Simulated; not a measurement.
System: GdRh, space group Pm-3m.

```xyz
4
Lattice="6.8700 0.0000 0.0000 3.4350 3.4350 0.0000 3.4350 0.0000 3.4350" Properties=species:S:1:pos:R:3 pbc="T T T"
Gd    0.0000    0.0000    0.0000
Gd    3.4350    0.0000    0.0000
Rh    8.5875    1.7175    1.7175
Rh    5.1525    1.7175    1.7175
```

Computed with an electronic-structure code: PBEsol with U = 6 eV on Gd f; plane-wave spin-polarised DFT, collinear, default PAW files, self-consistent single point. Run with cutoff 420 eV, 6×12×12 k-mesh, Fermi-Dirac occupations, smearing width 0.1 eV, search for lower states off, initial order antiferro q=(1/2,1/2,1/2) +-, supercell matrix ([2, 0, 0], [1, 1, 0], [1, 0, 1]), start orbitals atoms, PAW set soft 2, starting moments 7 -7 0 0 μB. Functional: PBEsol with U = 6 eV on Gd f. The cell is a database entry; whether it is the phase that this substance takes at low temperature was not checked, so the results belong to this structure alone. The program's own search for lower states was off in the run that this rests on. The 4f shell is half filled, so it carries no orbital moment to first order.

What does the calculation give for the site moment?

By Hund's rule a half-filled 4f shell holds seven parallel spins, so Gd carries about 7 μB. Opposed moments of equal size cancel, so the cell has no net moment. Symmetry leaves 2 kinds of site among the 4 atoms, and equivalent atoms carry values of equal size. Of the site moment by atom, the largest in size is 7.05 μB, on Gd1.

Site moment by atom:

```
atom  site moment (μB)
 Gd1              7.05
 Gd2             -7.05
 Rh3              0.00
 Rh4              0.00
```

Measured cost: 3.7 s on 4 threads of Arm Neoverse V2, shared host (SCF, PBEsol+U, spin-polarised, GdRh, 4 atoms, k-mesh 6×12×12, cutoff 420 eV).

[Logs and program files are shortened in this print: banners, set-up blocks, solver, clock and traceback lines can be left out without a mark of their own.]

[Logs are printed without paths, hosts, clocks, repeated set-up lines and the standing remarks that a program may print on its own settings, such as how far it seeks lower states.]

[Hosts, paths, dates, database ids (printed as entryN), source tags and the programs' standing remarks are cut or masked in the printed files.]

[Where a cell is said to come from a database of computed structures, the database is the Materials Project.]
